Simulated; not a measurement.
# Bands by layer and vacuum level of bilayer T-MnCl2, part 2 of 2

How far below the vacuum do the levels of bilayer T-MnCl2 lie, and where along the normal do they sit?

DFT, r2SCAN, plane-wave PAW, default files, scalar-relativistic.

So far, gap on the k-mesh (eV): step 2 (the crystal that the slab is cut from) 2.87.

## Step 4: Layer-resolved bands, DOS and potential (continued)

Simulated valence spectra by photon energy, shown to 13 eV, since a deeper line would dwarf them at some energies; the 100 % can be that line's tail at the edge; this run's widths, added to any smearing of the DOS itself: Gaussian 0.3 eV, Lorentzian 0.1 eV plus 0.08 an eV of depth. Table of intensity by binding energy, zero at the valence-band maximum; values in % of the maximum within 13 eV:

```tsv
binding energy (eV)	21.2 eV	40.8 eV	250 eV	1486.7 eV	5950 eV
-1.0	1.32	1.19	1.45	1.91	2.74
-0.5	2.45	2.49	2.87	3.38	3.99
0.0	24.6	29.3	31.6	32.1	26.2
0.5	31.6	42.4	44.1	43.6	37.7
1.0	7.76	9.76	10.4	10.6	9.86
1.5	30.5	53.7	51.7	45.0	32.1
2.0	69.1	96.1	98.7	93.6	70.8
2.5	87.5	37.7	64.9	90.8	80.9
3.0	92.4	30.2	61.7	92.9	85.7
3.5	68.4	32.4	52.9	74.0	73.3
4.0	76.8	37.4	60.3	85.7	93.8
4.5	63.5	23.4	44.6	71.8	95.0
5.0	30.4	10.8	21.1	36.1	55.6
5.5	10.7	4.10	7.69	13.3	21.7
6.0	4.32	1.86	3.29	5.91	10.7
6.5	2.47	1.17	2.00	3.90	8.12
7.0	1.65	0.860	1.42	3.10	7.45
7.5	1.20	0.688	1.11	2.75	7.48
8.0	0.912	0.587	0.932	2.63	7.91
8.5	0.721	0.528	0.824	2.66	8.68
9.0	0.586	0.499	0.766	2.82	9.79
9.5	0.486	0.492	0.746	3.10	11.3
10.0	0.411	0.508	0.760	3.52	13.3
10.5	0.351	0.548	0.811	4.13	16.0
11.0	0.304	0.618	0.906	5.00	19.8
11.5	-	0.731	1.06	6.27	25.3
12.0	-	0.911	1.32	8.18	33.3
12.5	-	1.21	1.73	11.2	46.1
```

Maxima picked by a test of local sharpness, so broad peaks and shoulders can be missing; peaks within 0.45 eV of a curve's cut are left out. Valence peaks, by row:

```tsv
photon energy (eV)	binding energy (eV)	height (% of the maximum within 13 eV)	main shell	its share (%)
21.2	4.027	77.22	Cl 3p	95.97
21.2	2.827	100	Cl 3p	97.53
21.2	0.2769	46.98	Cl 3p	88.39
40.8	15.18	17.27	Cl 3s	93.28
40.8	3.927	38.35	Mn 3d	85.89
40.8	1.927	100	Mn 3d	96.1
40.8	0.2769	59.99	Mn 3d	95.02
250	15.18	24.65	Cl 3s	95.76
250	3.977	60.72	Cl 3p	58.1
250	2.777	66.5	Cl 3p	70.11
250	1.977	100	Mn 3d	71.38
250	0.2769	63.38	Mn 3d	67.97
1487	15.18	172.3	Cl 3s	98.75
1487	4.027	86.15	Cl 3p	76.76
1487	2.827	100	Cl 3p	86.95
1487	2.077	95.05	Cl 3p	60.6
1487	0.2769	63.14	Cl 3p	58.69
5950	15.18	718.8	Cl 3s	98.8
5950	4.277	100	Cl 3p	55.06
5950	2.827	90.88	Cl 3p	83.47
5950	0.2769	52.28	Cl 3p	61.84
```

The planar mean, electrostatic potential oscillates, so the rows of the table below give means over windows of 1 Å about each position, cut where the curve ends. Its maxima inside the range that stand out by 2 % of the span (Å: eV): 8.2: -3.20, 9.8: -3.36, 11.9: 6.47, 14.0: -3.36, 15.6: -3.20. Its minima: 7.6: -4.83, 9.0: -7.16, 10.2: -4.83, 13.6: -4.83, 14.8: -7.16, 16.1: -4.83.

From the valence-band maximum. The planar mean, electrostatic potential by z; means over each step:

```tsv
z (Å)	planar mean, electrostatic potential (eV)
0	6.84
1	6.84
2	6.84
3	6.84
4	6.84
5	6.84
6	6.54
7	0.902
8	-4.09
9	-6.08
10	-4.09
11	2.01
12	6.14
13	-0.640
14	-4.27
15	-5.79
16	-3.96
17	3.44
18	6.73
19	6.84
20	6.84
21	6.84
22	6.84
23	6.84
```

The intensity has structure finer than the step of the table below, so its rows give means over 1 eV, whole bins alone (the curve runs from -17.8 to 1.45 eV). Peaks (eV: height): Cl K-beta -2.9: 99.9; Cl K-beta, E along x -3.0: 102, -0.3: 32.7; Cl K-beta, E along y -3.0: 102, -0.3: 32.7; Cl K-beta, E along z -2.5: 106; Cl L2,3 -15.2: 99.7.

Shapes are the site's partial DOS without matrix elements, which overweights lines from ligand s bands. The intensity by emission energy less the core level's binding energy, zero at the valence-band maximum; means over each step; values in % of the unpolarised maximum:

```tsv
emission energy less the core level's binding energy (eV)	Cl K-beta	Cl K-beta, E along x	Cl K-beta, E along y	Cl K-beta, E along z	Cl L2,3	Mn L-alpha
-17	0.347	0.319	0.319	0.403	15.1	0.253
-16	0.486	0.409	0.409	0.639	52.1	0.601
-15	0.584	0.491	0.491	0.768	85.3	1.01
-14	0.559	0.524	0.524	0.629	28.9	0.517
-13	0.616	0.609	0.609	0.628	9.51	0.306
-12	0.746	0.753	0.753	0.732	4.56	0.281
-11	0.950	0.967	0.967	0.915	2.66	0.315
-10	1.27	1.30	1.30	1.21	1.75	0.390
-9	1.79	1.85	1.85	1.68	1.24	0.522
-8	2.76	2.86	2.86	2.55	0.935	0.763
-7	4.92	5.16	5.16	4.44	0.752	1.28
-6	12.1	12.9	12.9	10.4	0.723	2.95
-5	42.5	45.3	45.3	36.9	1.82	12.3
-4	79.8	83.6	83.6	72.0	2.45	33.1
-3	93.9	96.1	96.1	89.7	1.25	33.8
-2	68.5	59.5	59.5	86.4	0.920	78.7
-1	27.2	24.6	24.6	32.5	0.552	30.8
0	23.5	23.4	23.4	23.7	0.878	31.9
```

Shapes are the site's partial DOS without matrix elements, which overweights lines from ligand s bands. Emission peaks, by row:

```tsv
line	energy (eV)	height (%)
Cl K-beta	-2.827	100
Cl K-beta	-0.3269	33.61
Cl K-beta, E along x	-2.927	102.6
Cl K-beta, E along x	-0.2769	32.84
Cl K-beta, E along y	-2.927	102.6
Cl K-beta, E along y	-0.2769	32.84
Cl K-beta, E along z	-2.427	105.9
Cl K-beta, E along z	-0.3769	35.82
Cl L2,3	-15.18	100
Mn L-alpha	-3.877	37.61
Mn L-alpha	-1.927	100
Mn L-alpha	-0.2769	56.55
```

The spectra weight each projected shell by its atomic cross section (Dirac–Hartree–Slater) and angular factor, for linear light with the analyser at 0° from the polarisation. Broadening, on top of any smearing of the DOS itself: a Gaussian of 0.3 eV and a Lorentzian of 0.1 eV plus 0.08 times the binding energy (full widths), Fermi edge at 77 K. Each atom is damped by exp[−depth/(λ cos θ)], θ = 0° from the normal, λ from the universal curve. Curves are cut 10 eV under the photon energy, above any shell that the free atom's threshold puts out of reach, or at the lower edge of the window: 11.2 eV at 21.2 eV, 17.8 eV at 40.8 eV, 17.8 eV at 250 eV, 17.8 eV at 1486.7 eV and 17.8 eV at 5950 eV. A star in tables and legends marks shells that hold the states left over by the projection (0.6 % of the filled ones), a stand-in for orbitals that the files don't project on. Dipole terms alone, which is rough above 3 keV; no background, satellites or final-state effects.

Share of each shell in the spectrum's area (%), by photon energy:

```tsv
shell	21.2 eV	40.8 eV	250 eV	1486.7 eV	5950 eV
Cl 3s	0.0	15.1	16.2	53.2	83.9
Cl 3p	94.1	7.6	40.9	34.7	11.4
Mn 4s	0.1	0.6	0.4	1.6	3.3
Mn 3d	5.8	76.7	42.4	10.4	1.3
```

Regions along c: top from 14.1 to 20.2 Å, middle from 9.8 to 13.9 Å.

States with weight above 0.08 nearest the zero at K of the zone, within the window kept, -5.4 to 6.5 eV (levels that the program groups as degenerate share a row):

```tsv
E (eV)	weight, total	weight, top	weight, middle	spin
-2.58	1.00	0.42	0.15	down
-2.52	1.00	0.40	0.19	down
-2.51	2.00	0.41	1.04	down
-2.11	2.00	0.93	0.08	up
-1.74	1.00	0.47	0.06	up
-1.72	2.00	0.89	0.17	up
-1.72	1.00	0.47	0.06	up
-0.45	1.00	0.40	0.19	up
-0.39	2.00	0.81	0.32	up
-0.33	1.00	0.39	0.21	up
```

States with weight above 0.08 nearest the zero at Γ of the zone, within the window kept, -5.4 to 6.5 eV (levels that the program groups as degenerate share a row):

```tsv
E (eV)	weight, total	weight, top	weight, middle	spin
-2.03	2.00	0.54	0.86	up
-1.98	2.00	0.54	0.86	up
-1.97	1.00	0.36	0.24	up
-1.86	2.00	0.57	0.81	down
-1.82	2.00	0.54	0.87	down
-1.75	1.00	0.43	0.09	up
-1.75	1.00	0.28	0.39	down
-1.68	1.00	0.34	0.26	up
-0.03	2.00	0.76	0.47	up
0.00	2.00	0.74	0.49	up
```

The largest force component on a free atom is 0.037 eV/Å, a little over the usual target of 0.03 eV/Å.

## Step 5: Density and potential on the grid

The density, the localisation function and the potential are written on the grid, to look at the bonding.

input.yaml

```yaml
crystal:
  lattice:
    - [3.6859999998, 0.0, 0.0]
    - [-1.8429999999, 3.1921696382, 0.0]
    - [0.0, 0.0, 23.735]
  atoms:
    - { symbol: Cl, position: [0.0, 0.0, 0.6813614288] }
    - { symbol: Mn, position: [0.3333333333, 0.6666666667, 0.6230921631], spin: 4.0 }
    - { symbol: Cl, position: [0.6666666667, 0.3333333333, 0.5650726178] }
    - { symbol: Cl, position: [0.3333333333, 0.6666666667, 0.4349273822] }
    - { symbol: Mn, position: [0.6666666667, 0.3333333333, 0.3769078369], spin: 4.0 }
    - { symbol: Cl, position: [0.0, 0.0, 0.3186385712] }
magnetization:
  spin_polarized: true
kpoints:
  mp_grid: { grid: [12, 12, 1] }
scf:
  occupations: { method: fermi_dirac, width: 0.02 }
  n_extra_bands: 8
hamiltonian:
  xc: r2scan
  pseudopotentials: { kind: paw }
output:
  forces: true
  write_density: true
  write_potential: true
  elf: true
  volumetric_format: npy
```

On the command line:

```bash
> dft run input.yaml --threads 4 --pin off --max-ram 12288MiB --backend cpu --events-out ev --progress --plain --runs-dir out
```

The job ended after 11 s (4 threads of Intel Xeon 6975P-C (Granite Rapids), shared host; peak memory 1.4 GiB).

Spin density in the ca plane at fractional y = 0.333, with atoms of Cl and Mn within 0.2 Å of it.

Ten even steps from '0' (0.0 e/Å³) to '9' (6.5 e/Å³), each cell a mean:
```
00000000000000000000000000000000000000000000
00000000000000000000000121000000000000000000
00000000000000000000001594000000000000000000
00000000000000000000001694000000000000000000
00000000000000000000000231000000000000000000
00000000000000000000000000000000000000000000
00000000000000000000000000000000000000000000
00000000000000000000000000000000000000000000
00000000000000000000000000000000000000000000
00000000000000000000000000000000000000000000
```
Columns run along c (16.0 Å, from fractional 0.01 to 0.68 of the cell), rows up along a (3.7 Å). Atoms in or near the plane, at fractional coordinates: Cl at (0.57, 0.67), Mn at (0.38, 0.67).

Valence density in the ca plane at fractional y = 0.333, with atoms of Cl and Mn within 0.2 Å of it. It is the smooth field of the valence electrons, not physical close to the nuclei.

Values in units of 1e0 e/Å³, 6 rows by 16 columns, each cell a mean:
```
0.0 0.0 0.0 0.0 0.0 0.0 0.0 0.1 1.0 0.6 0.1 0.0 0.3 0.9 0.2 0.1
0.0 0.0 0.0 0.0 0.0 0.0 0.0 0.1 9.8 4.9 0.1 0.0 0.9 1.2 0.4 0.0
0.0 0.0 0.0 0.0 0.0 0.0 0.0 0.1 6.4 3.2 0.1 0.0 0.8 1.4 0.4 0.0
0.0 0.0 0.0 0.0 0.0 0.0 0.0 0.2 0.4 0.3 0.1 0.0 0.2 0.5 0.2 0.1
0.0 0.0 0.0 0.0 0.0 0.0 0.1 0.3 0.2 0.2 0.3 0.1 0.0 0.1 0.2 0.3
0.0 0.0 0.0 0.0 0.0 0.0 0.1 0.3 0.2 0.2 0.3 0.0 0.1 0.1 0.2 0.3
```
Columns run along c (16.0 Å, from fractional 0.01 to 0.68 of the cell), rows up along a (3.7 Å). Atoms in or near the plane, at fractional coordinates: Cl at (0.57, 0.67), Mn at (0.38, 0.67).

Electrostatic potential energy in the ca plane at fractional y = 0.333, with atoms of Cl and Mn within 0.2 Å of it. With pseudopotentials it is smooth inside the atoms' cores, unlike the true potential.

Ten even steps from '0' (-44 eV) to '9' (6 eV), each cell a mean:
```
99999999999999999999988767899999999877888999
99999999999999999999985212689999998412689999
99999999999999999999972000489999995000389999
99999999999999999999972000389999995000389999
99999999999999999999985102689999997311589999
99999999999999999999987656889999999767888999
99999999999999999999998888899999999999888889
99999999999999999999889999988999999999887888
99999999999999999999889999988999999999887888
99999999999999999999998888999999999999888888
```
Columns run along c (16.0 Å, from fractional 0.01 to 0.68 of the cell; values clipped at the 3rd and 97th percentile), rows up along a (3.7 Å). Atoms in or near the plane, at fractional coordinates: Cl at (0.57, 0.67), Mn at (0.38, 0.67).

## Step 6: Other settings

This step: DFT, r2SCAN, plane-wave PAW, default files, scalar-relativistic; changed: scf.algorithm = "direct_min", basis.ecutwfc = "18.4 Ry".

Other settings are tried.

Edit input.yaml of step 5 so:

```diff
@@ -18,3 +18,4 @@
   occupations: { method: fermi_dirac, width: 0.02 }
-  n_extra_bands: 8
+  n_extra_bands: 9
+  algorithm: direct_min
 hamiltonian:
@@ -24,5 +25,10 @@
   forces: true
-  write_density: true
   write_potential: true
-  elf: true
-  volumetric_format: npy
+  volumetric_format: []
+  dos:
+    projected: true
+    de: 0.05
+    e_range: [-30, 12]
+    method: { smearing: { sigma: 0.12, scheme: gaussian } }
+basis:
+  ecutwfc: "18.4 Ry"
```

Run time: 17 s. Hardware: 4 threads; peak memory 0.95 GiB.

Residual by cycle:

cycle, log10 residual and a bar from the least value:
```
        1        0.1 ##############################
        2       -0.2 #############################
        3       -0.5 ############################
        4       -1.8 ########################
        5       -2.5 #####################
        6       -2.8 ####################
        7       -3.6 #################
        8       -4.5 ##############
        9       -6.1 #########
       10       -8.1 ##
       11       -8.8
```

The run finished with changed settings (scf.algorithm = "direct_min" and basis.ecutwfc = "18.4 Ry"); it serves as a test.

Side by side:

```tsv
quantity	this run	sound run	difference
free energy (eV)	-12149.21	-12151.74	2.53
energy at zero smearing (eV)	-12149.21	-12151.74	2.53
Fermi energy (eV)	0.014650	0.081945	-0.0673
absolute magnetization (μB)	10.003	10.002	0.00129
gap on the k-mesh (eV)	2.8854	2.8457	0.0397
share of occupied states in no projected shell (of the occupied states in the window)	0.0066	0.0064	2.0e-4
ionisation potential, upper face (eV)	6.9358	6.8447	0.0911
upper vacuum level less the lowest empty level (Kohn–Sham affinity) (eV)	4.0504	3.999	0.0514
ionisation potential, lower face (eV)	6.9358	6.8447	0.0911
```

One result that differs is the gap on the k-mesh, 2.89 eV against 2.85 eV.

## Step 7: Summary of results

```json
{"ionisation potential": "6.84 eV", "electron affinity (Kohn–Sham)": "4.00 eV"}
```

**Reading.** The valence top of bilayer T-MnCl2 lies 6.84 eV below the vacuum and the lowest empty level 4.00 eV. At 21.2 eV the valence spectrum has its highest listed peaks within 10.8 eV at 0.3 eV (Cl 3p), 2.8 eV (Cl 3p) and 4.0 eV (Cl 3p). At 1486.7 eV the valence spectrum has its highest listed peaks within 13 eV at 0.3 eV (Cl 3p), 2.1 eV (Cl 3p), 2.8 eV (Cl 3p) and 4.0 eV (Cl 3p), and the deeper Cl 3s line at 15.2 eV is higher still. The shell named is the one with most of the intensity, cross sections included, not always the one with most states there. In the main run, from 1486.7 eV towards hard X-rays the Cl 3s share grows by 31 points, as its cross section falls more slowly with photon energy than those of the shells it gains on. The state is magnetic, reached from one typed start. The in-plane lattice is the parent's, not this functional's own, and band edges are sensitive to such strain. The metal moments are parallel here, while many such compounds order antiferromagnetically, which changes gaps and band edges. The affinity uses the Kohn–Sham gap, which is too small, so the true affinity is lower and the true ionisation potential usually higher.

[Logs are printed without paths, hosts, clocks, repeated set-up lines and the standing remarks that a program may print on its own settings, such as how far it seeks lower states.]

[Hosts, paths, dates, database ids (printed as entryN), source tags and the programs' standing remarks are cut or masked in the printed files.]

[Maps of the electrostatic potential energy from the program leave out the sawtooth potential of an applied field or a dipole correction, so their vacuum need not be flat; work functions include it.]
